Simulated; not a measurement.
# SiO2 (Stishovite): G0W0 against the exchange fraction of its start

Wanted: the sensitivity of G0W0 for SiO2 (Stishovite) to the exact-exchange fraction.

Main program and level: unnamed code; G0W0 on a series of starts, plane waves, PAW.

## 1. Set-up

It takes space group P4_2/mnm (No. 136, tetragonal). Conventional cell: a = 4.177 Å, b = 4.177 Å, c = 2.665 Å, α = 90.00°, β = 90.00°, γ = 90.00°. Si has 6 O at 1.76 to 1.81 Å nearest. Nearest to O lie 3 Si at 1.76 to 1.81 Å. Farther neighbours and most contacts between anions are not listed.

Structure file:

```cif
data_structure
_symmetry_space_group_name_H-M 'P4_2/mnm'
_symmetry_Int_Tables_number 136
_cell_length_a 4.1773
_cell_length_b 4.1773
_cell_length_c 2.6652
_cell_angle_alpha 90.000
_cell_angle_beta 90.000
_cell_angle_gamma 90.000
_cell_volume 46.51
loop_
_atom_site_label
_atom_site_type_symbol
_atom_site_symmetry_multiplicity
_atom_site_Wyckoff_symbol
_atom_site_fract_x
_atom_site_fract_y
_atom_site_fract_z
_atom_site_occupancy
Si1 Si 2 a 0.00000 0.00000 0.00000 1
O1 O 4 f 0.30590 0.30590 0.00000 1
```

The cell and positions come from the Crystallography Open Database and are kept as given unless a step says otherwise.

## 2. Start PBE

G0W0 replaces the xc potential by the self-energy, built once from these orbitals. Only a window of levels is corrected, while the sums run over the empty bands that the input names. This step takes PAW set soft_1 files.

This step: G0W0 on PBE, plane waves, PAW; PAW set soft_1.

The input, input.yaml:

```yaml
crystal:
  lattice:
    - [4.1773, 0.0, 0.0]
    - [0.0, 4.1773, 0.0]
    - [0.0, 0.0, 2.6652]
  atoms:
    - { symbol: Si, position: [0.0, 0.0, 0.0] }
    - { symbol: Si, position: [0.5, 0.5, 0.5] }
    - { symbol: O, position: [0.3059, 0.3059, 0.0] }
    - { symbol: O, position: [0.1941, 0.8059, 0.5] }
    - { symbol: O, position: [0.6941, 0.6941, 0.0] }
    - { symbol: O, position: [0.8059, 0.1941, 0.5] }
kpoints:
  mp_grid: { grid: [4, 4, 6] }
hamiltonian:
  xc: pbe
  pseudopotentials: { kind: paw, paw: { folder: soft_1 } }
scf:
  occupations: { method: fixed }
gw:
  n_empty_bands: 194
  ecut_chi: 150.0
  qp_bands: [v2, c2]
  qp_kpoints: band_edges
  screening: { model: contour_deformation }
```

Run with:

```console
dft run input.yaml --threads 3 --pin off --max-ram 92160MiB --backend cuda --events-out ev --progress --plain --runs-dir out --devices 1 --max-vram 13GiB
```

Numbers of over 12 decimals in the logs are rounded to 6 here.

What it wrote:

```text
GPUs: using 1 of 1 available (devices: 1).
Engine: dft, x86_64-unknown-linux-gnu
Pseudopotentials: kind: paw
Pseudopotential: Si, paw, valence charge 4, recommended cutoff 420 eV (normal), soft_1/Si.paw
Pseudopotential: O, paw, valence charge 6, recommended cutoff 420 eV (normal), soft_1/O.paw
Functional definition: PBE
  parameter kappa = 0.804
  parameter beta = 0.066725
  exchange = pbe_x(kappa = kappa, mu = beta*pi^2/3)
  correlation = pbe_c(beta = beta)
device memory: the entry about to start is reckoned to put 0.6 GiB on a device that reports 32.4 GiB free (of which the cap on the GPU budget leaves the run 13.0 GiB)
GPU FFT provider: cuFFT
GPU libraries: cuBLAS 13.8.2, cuFFT 12.4.0, cuSOLVER 12.3.4
Crystal: 6 atoms, lattice volume = 46.507 Å³
Basis set: ecut = 420 eV, 913 PW (Γ)
Bands: 22, of which v1, the nominal top of the filled ones, is band 16 counted from 1 (15 counted from 0)
Symmetry: 16 space group operations
Space group: P42/mnm (ITA 136), of the structure as read, at distance tolerance 3.6e-5 Å
k-points: 24 of 96
Non-local potential: Si, projectors of the file, l = 0: 2, l = 1: 2, l = 2: 1
Non-local potential: O, projectors of the file, l = 0: 2, l = 1: 2, l = 2: 1
PAW form: soft (Blöchl's): semilocal exchange-correlation on the pseudo side does not see the compensation charge
PAW one-centre angular grid: Si, 110 points (default); XC on 64 Gauss nodes
PAW one-centre angular grid: O, 110 points (default); XC on 64 Gauss nodes
Initial density: superposition of atomic densities (chi_scale 0.1, normalization cell, long waves kept (reshape's long-wave potential 0.00 eV rms))
Initial wavefunctions: pseudopotential atomic-orbital guess
GPU buffer pool allocated for 16200 grid points (all kernels)
GPU transforms: local potential and band sums: pruned to the plane-wave sphere, on 27×27×18
Functional: x = pbe(κ = 0.804, μ = 0.219515), c = pbe(β = 0.066725)
SCF iter   1: F=—  HF=-3549.223019 eV  |F-HF|=—  |Δ(HF+E_count)|=         —  Δρ=1.50e-1  dr2=8.34e0  ethr=3.10e-3  ⟨swp⟩=4.2  Hψ=2371  notcnv=0  defer=95
preconditioner: auto → none  [insulator: Δε(μ)=6.760 eV  Ē_g=19.708 eV  n_scr=10 (ndim 8)  ℏωp=30.8 eV  f_vac=0.000  ε∞_Penn≈3.4]
SCF iter   2: F=—  HF=-3547.098058 eV  |F-HF|=—  |Δ(HF+E_count)|=    2.12e0  Δρ=6.51e-2  dr2=7.17e-1  ethr=3.10e-3  ⟨swp⟩=3.5  Hψ=1361  notcnv=0  defer=85
SCF iter   3: F=—  HF=-3546.955035 eV  |F-HF|=—  |Δ(HF+E_count)|=   1.43e-1  Δρ=2.38e-2  dr2=9.28e-2  ethr=2.24e-3  ⟨swp⟩=2.8  Hψ=1075  notcnv=0  defer=94
SCF iter   4: F=—  HF=-3546.986351 eV  |F-HF|=—  |Δ(HF+E_count)|=   3.13e-2  Δρ=1.61e-3  dr2=5.95e-4  ethr=2.90e-4  ⟨swp⟩=2.0  Hψ=546  notcnv=0  defer=96
SCF iter   5: F=—  HF=-3546.986775 eV  |F-HF|=—  |Δ(HF+E_count)|=   4.24e-4  Δρ=2.31e-4  dr2=6.63e-6  ethr=1.86e-6  ⟨swp⟩=2.0  Hψ=887  notcnv=0  defer=96
SCF iter   6: F=—  HF=-3546.986789 eV  |F-HF|=—  |Δ(HF+E_count)|=   1.38e-5  Δρ=3.47e-5  dr2=3.51e-7  ethr=2.07e-8  ⟨swp⟩=2.0  Hψ=912  notcnv=0  defer=49
SCF iter   7: F=-3546.986789 eV  HF=-3546.986789 eV  |F-HF|=1.00e-9  |Δ(HF+E_count)|=   5.33e-8  Δρ=3.31e-6  dr2=4.11e-9  ethr=3.13e-10  ⟨swp⟩=9.7  Hψ=2252  notcnv=0
SCF 1 converged in 7 iterations: F = -3546.986789 eV  dr2 = 4.11e-9
[...]
device memory: the entry about to start is reckoned to put 0.6 GiB on a device that reports 32.5 GiB free (of which the cap on the GPU budget leaves the run 13.0 GiB)
NSCF: frozen V_eff on 24 k-points, pencils in batches of 32, up to order 88
[...]
device memory: the entry about to start is reckoned to put 2.4 GiB on a device that reports 32.0 GiB free (of which the cap on the GPU budget leaves the run 13.0 GiB)
NSCF: frozen V_eff on 24 k-points
G₀W₀ screening: q 1/24
[... further progress lines ...]
SCF converged after 7 iterations
Free energy (F): -3546.986789 eV
Harris-Foulkes:  -3546.986789 eV  (|F-HF|=1.00e-9)
Internal energy: -3546.986789 eV  (E = F + TS)
E sigma→0 (E₀):  -3546.986789 eV
Fermi energy:    10.568797 eV
--- Per-component energies (eV) ---
  E_band       = 65.690049
  E_kinetic    = 789.016210
  E_local      = -1202.843543  (includes V_loc(G=0)·N_el)
  E_nonlocal   = 250.266063
  E_hartree    = 441.217691
  E_xc         = -405.765658
  E_vxc        = -470.517031  (∫ρ·V_xc dr)
  E_paw        = -1678.690174  (= ΣΔE_a)
  E_vpaw       = -182.668987  (= ΣTr[D̂ρ^β])
  E_aug_tail   = 0.003176  (compensation charges beyond the density's cutoff)
  E_ewald      = -1740.190554
  E_smearing   = -0.000000  (= −TS)
  E_closure    = -0.000000  (closes the sum)
  Σ components = -3546.986789   (vs F -3546.986789, Δ=0.00e0)
--- Band table (eV; the first three rows and the last of 24) ---
  k-point 0: bands = [... 12 lower, 8.0623, 9.6842, 9.6842, 10.5688, 16.2122, 17.3228, 19.1131, 19.1131, ... 2 higher]
  k-point 1: bands = [... 12 lower, 6.9345, 9.4086, 9.4086, 10.2269, 17.3567, 19.1127, 20.5867, 20.5867, ... 2 higher]
  k-point 2: bands = [... 12 lower, 5.8556, 8.5893, 8.5893, 9.1392, 18.5857, 20.9556, 21.4025, 22.9259, ... 2 higher]
  k-point 23: bands = [... 12 lower, 8.8069, 8.8069, 9.0087, 9.0087, 17.7922, 17.7922, 21.6238, 21.6238, ... 2 higher]
--- G₀W₀: contour deformation, 6 samples at zero and on the imaginary axis and 2 off it, 96 q-points, 194 empty bands' worth ---
  eigenvalues of the whole cell's RPA ε∞ on this k-mesh (on a slab, of 1 + 4πα/V) = 3.2212, 3.2212, 3.3882; static W/v taken at q = 0 is 0.304959
  gw.qp_kpoints: band_edges: 5 of 24 stored k-points solved, in 1 pass; an edge of the gap read off the rows below is read off those points alone
    valence top: of the k-points left out ik 5 came nearest to being solved in a further pass, in band 16 (counted from 1, as in the quasiparticle table): it holds the edge there only if its correction is more favourable than any solved in that band by at least 0.597 eV; those differ by 0.315 eV
    conduction bottom: of the k-points left out ik 12 came nearest to being solved in a further pass, in band 17 (counted from 1, as in the quasiparticle table): it holds the edge there only if its correction is more favourable than any solved in that band by at least 1.178 eV; those differ by 0.168 eV
    ik  band        ε_KS         Σx   Σc(E_QP)       V_xc       Z   E_QP_lin       E_QP  E_QP is
     0    15      9.6842   -27.7919     4.4430   -22.0665  0.8146     8.3924     8.4017  root
     0    16     10.5688   -28.2711     4.7160   -22.2771  0.8121     9.2813     9.2908  root
     0    17     16.2122   -13.8563    -4.4056   -19.8468  0.8459    17.8073    17.7970  root
     0    18     17.3228    -7.7707    -4.5802   -13.6044  0.8621    18.5828    18.5763  root
     1    15      9.4086   -27.5900     4.4957   -21.7646  0.8138     8.0685     8.0788  root
     1    16     10.2269   -27.9564     4.7524   -21.8640  0.8116     8.8762     8.8869  root
     1    17     17.3567   -14.1979    -4.5129   -20.4636  0.8404    19.1231    19.1095  root
     1    18     19.1127    -9.3465    -4.8093   -15.7088  0.8492    20.6775    20.6658  root
     4    15      9.5818   -27.7156     4.4967   -21.9091  0.8138     8.2621     8.2720  root
     4    16     10.1081   -27.7931     4.6843   -21.7734  0.8119     8.7621     8.7728  root
     4    17     17.0960   -13.9052    -4.4389   -20.0052  0.8425    18.7691    18.7571  root
     4    18     17.8430    -8.3435    -4.6453   -14.3306  0.8582    19.1927    19.1848  root
    20    15      8.2853   -26.6643     4.9583   -20.1130  0.8062     6.6743     6.6923  root
    20    16      8.2853   -26.6643     4.9583   -20.1130  0.8062     6.6743     6.6923  root
    20    17     18.0409   -11.0123    -4.7775   -17.4139  0.8476    19.6774    19.6650  root
    20    18     18.0409   -11.0123    -4.7775   -17.4139  0.8476    19.6774    19.6650  root
    23    15      9.0087   -27.4414     4.9250   -21.0296  0.8079     7.5072     7.5218  root
    23    16      9.0087   -27.4414     4.9250   -21.0296  0.8079     7.5072     7.5218  root
    23    17     17.7922   -11.8238    -4.6177   -18.1036  0.8485    19.4665    19.4543  root
    23    18     17.7922   -11.8238    -4.6177   -18.1036  0.8485    19.4665    19.4543  root
```

The job ended after 25 s (1 × NVIDIA H100 80GB HBM3 (shared by 6 runs) with 3 threads of AMD EPYC 7R13 (Zen 3), shared host; peak memory 1.2 GiB; 40 s of CPU time).

In the SCF lines HF is the Harris–Foulkes energy and dr2 the Hartree energy of the density residual, in eV; the loop may stop once dr2 is under the threshold and the program's other checks hold. Hψ counts applications of the Hamiltonian.

Numbers from this step:

```
bands summed                                 : 210
RPA ε∞ on this mesh (eigenvalues)            : 3.221, 3.221, 3.388
plane waves in the screening matrix          : 189
q-points in the mesh                         : 96
G0W0 gap on the mesh                         : 8.506 eV
k of the valence top                         : 0, 0, 0
k of the conduction bottom                   : 0, 0, 0
starting gap on the mesh                     : 5.643 eV
Z at the valence top                         : 0.8121
Z at the conduction bottom                   : 0.8459
least direct G0W0 gap on the computed points : 8.506 eV
```

The gap on the mesh goes from 5.64 eV to 8.51 eV, a correction of +2.86 eV. Between the two edge states, bare exchange in place of the xc potential would open the gap by 11.98 eV, and correlation takes back 9.12 eV.

## 3. Start PBE with 10 % exact exchange

The share of exact exchange in the start is moved, to follow start and result together. These starts are built on PBE, whatever the semilocal base run was.

This step: G0W0 on PBE (exact-exchange fraction 0.1), plane waves, PAW; PAW set soft_1.

input.yaml, as its differences from that of step 2:

```diff
@@ -15,3 +15,3 @@
 hamiltonian:
-  xc: pbe
+  xc: { exchange: pbe, correlation: pbe, exx: { coeff: 0.1 } }
   pseudopotentials: { kind: paw, paw: { folder: soft_1 } }
```

What it wrote:

```text
GPUs: using 1 of 1 available (devices: 1).
[...]
davidson cushion auto → on  (no smearing: the cushion is to keep the highest requested band from converging to the state above it; pin scf.eigensolver.cushion to override)
[...]
GPU FFT provider: cuFFT
GPU libraries: cuBLAS 13.8.2, cuFFT 12.4.0, cuSOLVER 12.3.4
Crystal: 6 atoms, lattice volume = 46.507 Å³
Basis set: ecut = 420 eV, 913 PW (Γ)
Bands: 22, of which v1, the nominal top of the filled ones, is band 16 counted from 1 (15 counted from 0)
Symmetry: 16 space group operations
[...]
k-points: 24 of 96
[...]
GPU buffer pool allocated for 16200 grid points (all kernels)
[...]
SCF iter   1: F=—  HF=-3549.189184 eV  |F-HF|=—  |Δ(HF+E_count)|=         —  Δρ=1.50e-1  dr2=8.35e0  ethr=1.00e-1  ⟨swp⟩=5.2  Hψ=1908  notcnv=0
[...]
0    15      8.9980   -27.8039     4.2125   -22.7489  0.8273     8.1521     8.1555  root
     0    16      9.8611   -28.2746     4.4807   -22.9700  0.8247     9.0338     9.0372  root
     0    17     16.6432   -13.7038    -4.2810   -19.3127  0.8566    17.9775    17.9712  root
     0    18     17.7224    -7.6428    -4.4276   -13.0746  0.8720    18.7302    18.7266  root
     1    15      8.7112   -27.6043     4.2575   -22.4640  0.8266     7.8245     7.8283  root
     1    16      9.5082   -27.9629     4.5104   -22.5735  0.8243     8.6252     8.6291  root
     1    17     17.8210   -14.0356    -4.3789   -19.8866  0.8516    19.3014    19.2931  root
     1    18     19.5758    -9.1458    -4.6298   -15.0311  0.8604    20.8378    20.8314  root
[...]
23    15      8.2547   -27.4470     4.6598   -21.7755  0.8210     7.2373     7.2430  root
    23    16      8.2547   -27.4470     4.6598   -21.7755  0.8210     7.2373     7.2430  root
    23    17     18.2456   -11.6715    -4.4639   -17.5144  0.8593    19.6317    19.6246  root
    23    18     18.2456   -11.6715    -4.4639   -17.5144  0.8593    19.6317    19.6246  root
[key lines of the parts left out:]
Free energy (F): -3547.584810 eV
Fermi energy:    9.861130 eV
```

Run time: 51 s. Hardware: 1 × NVIDIA H100 80GB HBM3 (shared by 6 runs) with 3 threads; peak memory 1.5 GiB; 54 s of CPU time.

This step gave:

| Quantity | Value |
| --- | --- |
| bands summed | 210 |
| RPA ε∞ on this mesh (eigenvalues) | 3.010, 3.010, 3.162 |
| plane waves in the screening matrix | 189 |
| q-points in the mesh | 96 |
| G0W0 gap on the mesh | 8.934 eV |
| k of the valence top | 0, 0, 0 |
| k of the conduction bottom | 0, 0, 0 |
| starting gap on the mesh | 6.782 eV |
| Z at the valence top | 0.8247 |
| Z at the conduction bottom | 0.8566 |
| least direct G0W0 gap on the computed points | 8.934 eV |

Against the run with 4×4×6 mesh, 194 empty bands, screening to 150 eV, PAW set soft_1 files on PBE, the gap moves by +0.43 eV, while the start moved by +1.14 eV.

## 4. Start PBE with 20 % exact exchange

This step: G0W0 on PBE (exact-exchange fraction 0.2), plane waves, PAW; PAW set soft_1.

input.yaml, as its differences from that of step 3:

```diff
@@ -15,3 +15,3 @@
 hamiltonian:
-  xc: { exchange: pbe, correlation: pbe, exx: { coeff: 0.1 } }
+  xc: { exchange: pbe, correlation: pbe, exx: { coeff: 0.2 } }
   pseudopotentials: { kind: paw, paw: { folder: soft_1 } }
```

What it wrote:

```text
GPUs: using 1 of 1 available (devices: 1).
[...]
GPU FFT provider: cuFFT
GPU libraries: cuBLAS 13.8.2, cuFFT 12.4.0, cuSOLVER 12.3.4
Crystal: 6 atoms, lattice volume = 46.507 Å³
Basis set: ecut = 420 eV, 913 PW (Γ)
Bands: 22, of which v1, the nominal top of the filled ones, is band 16 counted from 1 (15 counted from 0)
Symmetry: 16 space group operations
[...]
k-points: 24 of 96
[...]
1    17     18.2927   -13.8814    -4.2515   -19.3047  0.8616    19.4691    19.4645  root
     1    18     20.0380    -8.9559    -4.4649   -14.3694  0.8703    20.9897    20.9865  root
[...]
23    15      7.4927   -27.4521     4.4177   -22.5314  0.8327     6.9885     6.9896  root
    23    16      7.4927   -27.4521     4.4177   -22.5314  0.8327     6.9885     6.9896  root
    23    17     18.7031   -11.5259    -4.3205   -16.9276  0.8689    19.7881    19.7843  root
    23    18     18.7031   -11.5259    -4.3205   -16.9276  0.8689    19.7881    19.7843  root
[key lines of the parts left out:]
Free energy (F): -3548.225308 eV
Fermi energy:    9.144465 eV
```

It took 59 s on 1 × NVIDIA H100 80GB HBM3 (shared by 6 runs) with 3 threads; peak memory 1.5 GiB.

Numbers from this step:

* bands summed: 210
* RPA ε∞ on this mesh (eigenvalues): 2.833, 2.833, 2.973
* plane waves in the screening matrix: 189
* G0W0 gap on the mesh: 9.331 eV
* k of the valence top: 0, 0, 0
* k of the conduction bottom: 0, 0, 0
* starting gap on the mesh: 7.939 eV
* least direct G0W0 gap on the computed points: 9.331 eV

Against the run with 4×4×6 mesh, 194 empty bands, screening to 150 eV, PAW set soft_1 files on PBE with 10 % exact exchange, the gap moves by +0.40 eV, while the start moved by +1.16 eV.

## 5. Start PBE with 35 % exact exchange

This step: G0W0 on PBE (exact-exchange fraction 0.35), plane waves, PAW; PAW set soft_1.

input.yaml, as its differences from that of step 4:

```diff
@@ -15,3 +15,3 @@
 hamiltonian:
-  xc: { exchange: pbe, correlation: pbe, exx: { coeff: 0.2 } }
+  xc: { exchange: pbe, correlation: pbe, exx: { coeff: 0.35 } }
   pseudopotentials: { kind: paw, paw: { folder: soft_1 } }
```

What it wrote:

```text
GPUs: using 1 of 1 available (devices: 1).
[...]
GPU FFT provider: cuFFT
GPU libraries: cuBLAS 13.8.2, cuFFT 12.4.0, cuSOLVER 12.3.4
Crystal: 6 atoms, lattice volume = 46.507 Å³
Basis set: ecut = 420 eV, 913 PW (Γ)
Bands: 22, of which v1, the nominal top of the filled ones, is band 16 counted from 1 (15 counted from 0)
Symmetry: 16 space group operations
[...]
k-points: 24 of 96
[...]
1    17     19.0123   -13.6633    -4.0713   -18.4251  0.8746    19.7041    19.7028  root
     1    18     20.7292    -8.6896    -4.2404   -13.4047  0.8832    21.2046    21.2039  root
[...]
23    15      6.3364   -27.4588     4.0918   -23.6819  0.8482     6.6509     6.6513  root
    23    16      6.3364   -27.4588     4.0918   -23.6819  0.8482     6.6509     6.6513  root
    23    17     19.3960   -11.3187    -4.1218   -16.0522  0.8815    20.0087    20.0077  root
    23    18     19.3960   -11.3187    -4.1218   -16.0522  0.8815    20.0087    20.0077  root
[key lines of the parts left out:]
Free energy (F): -3549.261537 eV
Fermi energy:    8.054795 eV
```

It took 76 s on 1 × NVIDIA H100 80GB HBM3 (shared by 6 runs) with 3 threads; peak memory 1.5 GiB.

Numbers from this step:

| Quantity | Value |
| --- | --- |
| bands summed | 210 |
| RPA ε∞ on this mesh (eigenvalues) | 2.618, 2.618, 2.741 |
| plane waves in the screening matrix | 189 |
| G0W0 gap on the mesh | 9.877 eV |
| k of the valence top | 0, 0, 0 |
| k of the conduction bottom | 0, 0, 0 |
| starting gap on the mesh | 9.705 eV |
| least direct G0W0 gap on the computed points | 9.877 eV |

Against the run with 4×4×6 mesh, 194 empty bands, screening to 150 eV, PAW set soft_1 files on PBE with 20 % exact exchange, the gap moves by +0.55 eV, while the start moved by +1.77 eV.

(Part 1 of 2 ends here.)

[Paths, hosts, dates, memory and timing lines, banners, echoed tables and standing remarks are left out of the program output.]

[Logs are printed without paths, hosts, clocks, repeated set-up lines and the standing remarks that a program may print on its own settings, such as how far it seeks lower states.]

[Runs of the session that timed out or met a known fault of the program may be left out.]

[Cells called generated may have been cut or substituted from an entry of the Crystallography Open Database or the Materials Project.]

[Hosts, paths, dates, database ids (printed as entryN), source tags and the programs' standing remarks are cut or masked in the printed files.]
